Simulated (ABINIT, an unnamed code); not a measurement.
# Excitons of CsSnI3 (Pm-3m): kernels and approximations, part 2 of 2

Aim: the absorption spectrum of CsSnI3 (Pm-3m) with electron-hole interaction, and what each part of the kernel does.

ABINIT 10.8.3 and the unnamed code; PBE and many-body steps on it, plane waves. Known limits of the many-body steps: not at the basis limit; screening runs away on this mesh; no spin-orbit coupling; coarse k mesh; bindings not settled in the k mesh.

So far. Step 4 (Self-energy, 2×2×2 mesh, 276 bands, screening to 119.7 …): The gap on the mesh goes from 0.48 eV to 0.93 eV, a correction of +0.45 eV. Step 5 (Excitons): The lowest state lies at 0.837 eV, 0.095 eV under the direct gap.

### Step 6. Triplet (no exchange term)

Level of this step: Bethe-Salpeter equation on PBE with a scissors shift, plane waves, norm-conserving pseudopotentials (ABINIT).

run.abi reads:

```
acell 3*1.0 Angstrom
rprim 
  6.286228000000 0.000000000000 0.000000000000
  0.000000000000 6.286228000000 0.000000000000
  0.000000000000 0.000000000000 6.286228000000
ntypat 3
znucl 55 50 53
natom 5
typat 1 2 3 3 3
xred 
  0.500000000000 0.500000000000 0.500000000000
  0.000000000000 0.000000000000 0.000000000000
  0.500000000000 0.000000000000 0.000000000000
  0.000000000000 0.000000000000 0.500000000000
  0.000000000000 0.500000000000 0.000000000000
pp_dirpath "pseudos"
pseudos "Cs.upf, Sn.upf, I.upf"
ecut 38
ngkpt 2 2 2
nshiftk 1
shiftk 0 0 0
kptopt 1
chksymbreak 0
istwfk *1
occopt 1
irdwfk 1
optdriver 99
bs_calctype 1
mbpt_sciss 0.451 eV
bs_loband 45
nband 57
bs_exchange_term 0
bs_coulomb_term 11
bs_coupling 0
bs_algorithm 1
bs_freq_mesh 0 5 0.05 eV
zcut 0.15 eV
ecuteps 4
ecutwfn 19
inclvkb 2
irdscr 1
indata_prefix "in"
outdata_prefix "out"
tmpdata_prefix "tmp"
```

On the command line:

```console
$ OMP_NUM_THREADS=1 mpirun -n 8 abinit run.abi > log
```

Numbers of over 12 decimals in the logs are rounded to 6 here.

Log:

```text
.Version 10.8.3 of ABINIT. v10.8.2 released Aug 2026.

 Symmetries : space group Pm -3 m (#221); Bravais cP (primitive cubic)
[... echo of the input left out ...]
== DATASET  1 ==================================================================
-   mpi_nproc: 8, omp_nthreads: 1 (-1 if OMP is not activated)

--- !DatasetInfo
iteration_state: {dtset: 1, }
dimensions: {natom: 5, nkpt: 4, mband: 57, nsppol: 1, nspinor: 1, nspden: 1, mpw: 6704, }
cutoff_energies: {ecut:  19.0, pawecutdg:  -1.0, }
electrons: {nelect:   1.06000000E+02, charge:   0.00000000E+00, occopt:   1.00000000E+00, tsmear:   1.00000000E-02, }

 Exciton: Calculation of dielectric properties by solving the Bethe-Salpeter equation
 in frequency domain and reciprocal space on a transitions basis set.
 Based on a program developed by L. Reining, V. Olevano, F. Sottile,
 S. Albrecht, and G. Onida. Incorporated in ABINIT by M. Giantomassi.

.Using double precision arithmetic ; gwpc =  8

[... cell and pseudopotentials left out ...]
--------------------------------------------------------------------------------

 ==== K-mesh for the wavefunctions ====
 Number of points in the irreducible wedge :     4
[... list of points left out ...]
 Together with 48 symmetry operations and time-reversal symmetry
 yields     8 points in the full Brillouin Zone.

 ==== Q-mesh for the screening function ====
 Number of points in the irreducible wedge :     4
[... list of points left out ...]
 Together with 48 symmetry operations and time-reversal symmetry
 yields     8 points in the full Brillouin Zone.

 vcoul_init : cutoff-mode = AUXILIARY_FUNCTION
 q-points for optical limit:   1
     1)      0.000010    0.000020    0.000030
 setmesh: FFT mesh size selected  =    36x   36x   36
          total number of points  =        46656
[...]
q = (  0.000000  0.000000  1.890641) [r.l.u.]
 Number of electrons calculated from density =  105.0144; Expected =  106.0000
 average of density, n =  0.062644
 r_s =    1.5620
 omega_plasma =   24.1433 [eV]

. Writing resonant excitonic Hamiltonian on file out_BSR; file size=   0.00 [Gb].
 Direct diagonalization of the resonant excitonic Hamiltonian, Matrix size= 288
. Using LAPACK sequential version.
 Excitonic eigenvalues in eV up to n=   32
   0.69966   0.70146   0.70343   1.82729   1.82819   1.82920   2.04388   2.04527
   2.04654   2.28117   2.28120   2.28130   2.28802   2.28803   2.28811   2.42624
   2.42665   2.43405   2.79175   2.79317   2.79471   2.91314   2.91315   2.91315
   2.91354   2.91355   2.91356   3.14145   3.14281   3.14415   3.17687   3.17753

 First excitonic eigenvalue=    0.70 [eV]
 Last  excitonic eigenvalue=    9.03 [eV]

 GW  direct gap       0.93  0.00 [eV]
 EXC direct gap       0.70  0.00 [eV]
 EXC binding energy   0.23  0.00 [eV]

 Excitonic eigenvalues up to the GW energy gap [eV]
  1 (  0.70  0.00)
  2 (  0.70  0.00)
  3 (  0.70  0.00)

 Macroscopic dielectric function:
 omega [eV] <KS_RPA_nlf>  <GW_RPA_nlf>  <BSE>
   0.0000 122.1964   0.0000  71.7904   0.0000 106.4260   0.0000
   0.0500 122.8836   6.4496  71.9440   1.0258 106.8292   2.9461
   0.1000 124.9496  13.5422  72.4091   2.0840 108.0532   6.0516
[...]
0.4000 125.9422 140.1483  83.1102  11.7117 136.6984  44.0288
   0.4500  83.5286 175.5378  86.6886  14.6575 145.4005  59.9985

 Writing KS-RPA macroscopic dielectric function without local fields to file: out_RPA_NLF_MDF
 Writing GW-RPA macroscopic dielectric function without local fields to file: out_GW_NLF_MDF
 Writing EXC Macroscopic dielectric function to file: out_EXC_MDF

== END DATASET(S) ==============================================================
================================================================================

 -outvars: echo values of variables after computation  --------
           etotal      0.0000000000E+00
            nband          57
             nkpt           4
          spgroup         221
 [... the other variables as echoed above ...]

 Calculation completed.
```

The lowest triplet lies at 0.700 eV; without spin-orbit coupling triplets are dark, so no spectrum is read.

### Step 7. Beyond Tamm-Dancoff

run.abi, as its differences from that of step 6:

```diff
@@ -31,5 +31,5 @@
 nband 57
-bs_exchange_term 0
+bs_exchange_term 1
 bs_coulomb_term 11
-bs_coupling 0
+bs_coupling 1
 bs_algorithm 1
```

Log:

```text
.Version 10.8.3 of ABINIT. v10.8.2 released Aug 2026.

 Symmetries : space group Pm -3 m (#221); Bravais cP (primitive cubic)
[... echo of the input left out ...]
== DATASET  1 ==================================================================
-   mpi_nproc: 8, omp_nthreads: 1 (-1 if OMP is not activated)

--- !DatasetInfo
iteration_state: {dtset: 1, }
dimensions: {natom: 5, nkpt: 4, mband: 57, nsppol: 1, nspinor: 1, nspden: 1, mpw: 6704, }
cutoff_energies: {ecut:  19.0, pawecutdg:  -1.0, }
electrons: {nelect:   1.06000000E+02, charge:   0.00000000E+00, occopt:   1.00000000E+00, tsmear:   1.00000000E-02, }

 Exciton: Calculation of dielectric properties by solving the Bethe-Salpeter equation
 in frequency domain and reciprocal space on a transitions basis set.
 Based on a program developed by L. Reining, V. Olevano, F. Sottile,
 S. Albrecht, and G. Onida. Incorporated in ABINIT by M. Giantomassi.

.Using double precision arithmetic ; gwpc =  8

[... cell and pseudopotentials left out ...]
--------------------------------------------------------------------------------

 ==== K-mesh for the wavefunctions ====
 Number of points in the irreducible wedge :     4
[... list of points left out ...]
 Together with 48 symmetry operations and time-reversal symmetry
 yields     8 points in the full Brillouin Zone.

 ==== Q-mesh for the screening function ====
 Number of points in the irreducible wedge :     4
[... list of points left out ...]
 Together with 48 symmetry operations and time-reversal symmetry
 yields     8 points in the full Brillouin Zone.

 vcoul_init : cutoff-mode = AUXILIARY_FUNCTION
 q-points for optical limit:   1
     1)      0.000010    0.000020    0.000030
 setmesh: FFT mesh size selected  =    36x   36x   36
          total number of points  =        46656
[...]
q = (  1.890641  0.000000  0.000000) [r.l.u.]
 q = (  0.000000  1.890641  0.000000) [r.l.u.]
 q = (  0.000000  0.000000  1.890641) [r.l.u.]
 q = (  1.890641  0.000000  0.000000) [r.l.u.]
 q = (  0.000000  1.890641  0.000000) [r.l.u.]
 q = (  0.000000  0.000000  1.890641) [r.l.u.]
 Number of electrons calculated from density =  105.0144; Expected =  106.0000
 average of density, n =  0.062644
 r_s =    1.5620
 omega_plasma =   24.1433 [eV]

. Writing resonant excitonic Hamiltonian on file out_BSR; file size=   0.00 [Gb].
. Writing coupling excitonic Hamiltonian on file out_BSC; file size=   0.00 [Gb].
. Direct diagonalization of the full excitonic Hamiltonian, Matrix size= 576
. Using LAPACK sequential version to solve FHv = ev with H positive definite.
 First excitonic eigenvalue:    0.83 [eV].
 Last  excitonic eigenvalue:    9.33 [eV].

 GW  direct gap       0.93  0.00 [eV]
 EXC direct gap       0.83  0.00 [eV]
 EXC binding energy   0.10  0.00 [eV]

 Excitonic eigenvalues up to the GW energy gap [eV]
289 (  0.83  0.00)
290 (  0.83  0.00)
291 (  0.83  0.00)

 Macroscopic dielectric function:
 omega [eV] <KS_RPA_nlf>  <GW_RPA_nlf>  <BSE>
   0.0000 122.1964   0.0000  71.7904   0.0000  80.7520   0.0000
   0.0500 122.8836   6.4496  71.9440   1.0258  80.9812   1.5783
   0.1000 124.9496  13.5422  72.4091   2.0840  81.6758   3.2195
[...]
0.4000 125.9422 140.1483  83.1102  11.7117  97.9905  19.8547
   0.4500  83.5286 175.5378  86.6886  14.6575 103.4981  25.6339

 Writing KS-RPA macroscopic dielectric function without local fields to file: out_RPA_NLF_MDF
 Writing GW-RPA macroscopic dielectric function without local fields to file: out_GW_NLF_MDF
 Writing EXC Macroscopic dielectric function to file: out_EXC_MDF

== END DATASET(S) ==============================================================
================================================================================

 -outvars: echo values of variables after computation  --------
           etotal      0.0000000000E+00
            nband          57
             nkpt           4
          spgroup         221
 [... the other variables as echoed above ...]

 Calculation completed.
```

This step gave:

```
direct gap of the transition levels              : 0.9320 eV
transitions in the window                        : 288
lowest state                                     : 0.83 eV
binding of the lowest state below the direct gap : 0.1020 eV
Coulomb term of one mesh cell                    : 0.03006 eV
```

The lowest state lies at 0.830 eV, 0.102 eV under the direct gap.

### Step 8. Dielectric constant by perturbation theory

This step: unnamed code; DFT, PBE, linear response to an electric field, plane waves, PAW.

The response to a uniform field gives ε∞, a yardstick for the screening that GW builds on its mesh.

input.yaml reads:

```yaml
crystal:
  lattice:
    - [6.286228, 0.0, 0.0]
    - [0.0, 6.286228, 0.0]
    - [0.0, 0.0, 6.286228]
  atoms:
    - { symbol: Cs, position: [0.5, 0.5, 0.5] }
    - { symbol: Sn, position: [0.0, 0.0, 0.0] }
    - { symbol: I, position: [0.5, 0.0, 0.0] }
    - { symbol: I, position: [0.0, 0.0, 0.5] }
    - { symbol: I, position: [0.0, 0.5, 0.0] }
kpoints:
  mp_grid: { grid: [4, 4, 4] }
hamiltonian:
  xc: pbe
scf:
  occupations: { method: fixed }
dielectric: {}
```

On the command line:

```console
$ dft run input.yaml --threads 8 --pin off --max-ram 18432MiB --backend cpu --events-out ev --progress --plain --runs-dir out
```

Log:

```text
Engine: dft, x86_64-unknown-linux-gnu
Pseudopotentials: kind: paw
Pseudopotential: Cs, paw, valence charge 9, recommended cutoff 420 eV (normal), Cs.paw
Pseudopotential: Sn, paw, valence charge 14, recommended cutoff 420 eV (normal), Sn.paw
Pseudopotential: I, paw, valence charge 17, recommended cutoff 420 eV (normal), I.paw
Functional definition: PBE
  parameter kappa = 0.804
  parameter beta = 0.066725
[...]
site 2:
[...]
site 3:
[...]
0.00000    0.00000   -5.67402
    site 4:
        -0.70043    0.00000    0.00000
        -0.00000   -5.67402   -0.00000
         0.00000    0.00000   -0.70043
  Z* charge neutrality: 4.049e-3 e pre-enforcement
  solved inside a basis spanned on kpoints, on 8×8×8 k-points transformed towards the longest dipole: ε∞ is read to err by 4.5e-2, Z* by 6.0e-2 e (field_mesh: kpoints solves on kpoints); Z* is corrected for what the basis lacks
[key lines of the parts left out:]
SCF converged after 9 iterations
Free energy (F): -34238.426574 eV
Fermi energy:    4.741288 eV
```

Wall time 44 s (8 threads); peak memory 1.4 GiB; 4.9 min of CPU time.

The field response gives a mean ε∞ of 8.23, which the model screening below takes as its input.

### Step 9. Model screening

This step: ABINIT 10.8.3; Bethe-Salpeter equation on PBE with a scissors shift, plane waves, norm-conserving pseudopotentials.

run.abi, as its differences from that of step 7:

```diff
@@ -30,8 +30,8 @@
 bs_loband 45
-nband 57
+nband 64
 bs_exchange_term 1
-bs_coulomb_term 11
-bs_coupling 1
-bs_algorithm 1
-bs_freq_mesh 0 5 0.05 eV
+bs_coulomb_term 21
+bs_coupling 0
+bs_algorithm 2
+bs_freq_mesh 0 7 0.05 eV
 zcut 0.15 eV
@@ -40,3 +40,6 @@
 inclvkb 2
-irdscr 1
+mdf_epsinf 8.23
+irdden 1
+bs_haydock_niter 300
+bs_haydock_tol -0.02 0
 indata_prefix "in"
```

On the command line:

```console
$ OMP_NUM_THREADS=1 mpirun -n 8 abinit run.abi > log
```

Log:

```text
.Version 10.8.3 of ABINIT. v10.8.2 released Aug 2026.

 Symmetries : space group Pm -3 m (#221); Bravais cP (primitive cubic)
[... echo of the input left out ...]
== DATASET  1 ==================================================================
-   mpi_nproc: 8, omp_nthreads: 1 (-1 if OMP is not activated)

--- !DatasetInfo
iteration_state: {dtset: 1, }
dimensions: {natom: 5, nkpt: 4, mband: 64, nsppol: 1, nspinor: 1, nspden: 1, mpw: 6704, }
cutoff_energies: {ecut:  19.0, pawecutdg:  -1.0, }
[...]
0.0500 123.5344   6.4498  72.5529   1.0260 112.1017   3.9576
   0.1000 125.6005  13.5427  73.0181   2.0844 113.6216   8.1952
[...]
0.4000 126.5955 140.1502  83.7212  11.7133 144.5499  71.4853
   0.4500  84.1826 175.5399  87.3000  14.6592 147.1534 101.4354

== END DATASET(S) ==============================================================
================================================================================

 -outvars: echo values of variables after computation  --------
           etotal      0.0000000000E+00
            nband          64
             nkpt           4
          spgroup         221
 [... the other variables as echoed above ...]

 Calculation completed.
```

Numbers from this step:

| Item | Value |
| --- | --- |
| direct gap of the transition levels | 0.9320 eV |
| transitions in the window | 792 |
| Coulomb term of one mesh cell | 0.3951 eV |

The ε₂ has structure finer than the step of the table below, so its rows give means over 0.25 eV, whole bins alone (the curve runs from 0 to 6.95 eV). Peaks (eV: height): BSE 0.600: 205, 1.700: 49.2; no electron-hole interaction 0.950: 185, 2.050: 51.5; Kohn-Sham, no shift 0.500: 181, 1.600: 51.0.

Mean over the three Cartesian directions of q; broadening 0.15 eV; transition window only. Limits: finite bands, cutoff and mesh; no spin-orbit coupling; coarse k mesh; exciton not shown settled in the k mesh. Table of ε₂ by photon energy; means over each step:

```
photon energy (eV)    BSE  no electron-hole interaction  Kohn-Sham, no shift
              0.25   30.0                          6.12                 56.3
              0.50    139                          20.1                  149
              0.75    110                          84.7                 49.6
              1.00   28.1                           141                 16.4
              1.25   15.2                          39.3                 13.7
              1.50   26.7                          15.8                 34.4
              1.75   38.4                          16.0                 32.4
              2.00   14.6                          40.4                 12.7
              2.25   9.28                          26.6                 8.90
              2.50   11.6                          11.8                 16.6
              2.75   19.1                          9.56                 25.3
              3.00   8.51                          20.0                 13.5
              3.25   5.68                          23.4                 13.3
              3.50   4.13                          13.4                 5.35
              3.75   2.05                          12.0                 2.49
              4.00   1.39                          4.57                 2.13
              4.25   1.81                          2.37                 2.76
              4.50   2.09                          2.31                 1.72
              4.75   1.11                          2.78                 1.13
              5.00  0.822                          1.58                0.934
              5.25  0.921                          1.12                 1.42
              5.50   1.85                          1.01                 2.52
              5.75   2.93                          1.67                 3.80
              6.00   3.39                          2.76                 3.87
              6.25   3.48                          3.91                 4.20
              6.50   2.90                          4.16                 3.75
              6.75   3.76                          3.88                 5.18
```

### Step 10. The runs together

```
                       run   mesh  transitions  broadening (eV)  direct gap (eV)  lowest state (eV)  binding (eV)  mesh cell's term (eV)  tallest peak (eV)  height
                  excitons  2×2×2          792             0.15            0.932              0.837         0.095                  0.030               0.85     234
triplet (no exchange term)  2×2×2          288             0.15            0.932              0.700         0.232                  0.030                  -       -
       beyond Tamm-Dancoff  2×2×2          288             0.15            0.932              0.830         0.102                  0.030               0.85     205
           model screening  2×2×2          792             0.15            0.932                  -             -                  0.395               0.60     205
```

### Step 11. Summary of results

```
excitons                   : lowest state 0.837 eV
triplet (no exchange term) : lowest state 0.700 eV
beyond Tamm-Dancoff        : lowest state 0.830 eV
model screening            : tallest peak 0.6 eV
```

**Reading.** On the 2×2×2 mesh the lowest exciton lies at 0.837 eV, 0.095 eV below the direct gap; one cell of the mesh carries a screened Coulomb term of 0.03 eV, so this binding is not shown settled. Triplet (no exchange term), against «excitons (2×2×2)»: the lowest state moves by −0.138 eV (keys changed: nband, bs_exchange_term and bs_freq_mesh). Triplets are dark. Beyond Tamm-Dancoff, against «excitons (2×2×2)»: the lowest state moves by −0.007 eV (keys changed: nband, bs_coupling and bs_freq_mesh). Model screening, against «excitons (2×2×2)»: the tallest peak goes from 0.85 eV to 0.60 eV (keys changed: bs_coulomb_term, bs_algorithm, irdscr, mdf_epsinf, irdden, bs_haydock_niter and bs_haydock_tol). For «beyond Tamm-Dancoff» the program prints the energy to 0.01 eV alone, so further digits and smaller shifts mean nothing. A rigid shift treats all transitions alike. In the G0W0 table the openings from the upper filled bands to the empty bands at the same k run from +0.45 to +0.86 eV (median +0.62), where the shift is +0.45 eV, so peaks stand off by such differences. Lines within a few meV of each other can be one level split by numerical noise, or distinct levels. Screening is static and electronic alone, and only transitions inside the band window count. The 2×2×2 mesh is coarse for this cell, which bears on the long-range parts of exchange and screening. The many-body steps are scalar-relativistic: spin-orbit coupling is not in them.

[Paths, hosts, dates, memory and timing lines, banners, echoed tables and standing remarks are left out of the program output.]

[Logs are printed without paths, hosts, clocks, repeated set-up lines and the standing remarks that a program may print on its own settings, such as how far it seeks lower states.]

[Runs of the session that timed out or met a known fault of the program may be left out.]

[Hosts, paths, dates, database ids (printed as entryN), source tags and the programs' standing remarks are cut or masked in the printed files.]

[G0W0 gaps are taken among the corrected bands and points alone; a level outside them can change the order at an edge.]

[Where the unnamed code stands beside ABINIT at settings called matched, ABINIT's density can come from a denser mesh and the files from another edition; pairs whose starting gaps differed by over 0.03 eV were left out, so agreement reads better than it is.]
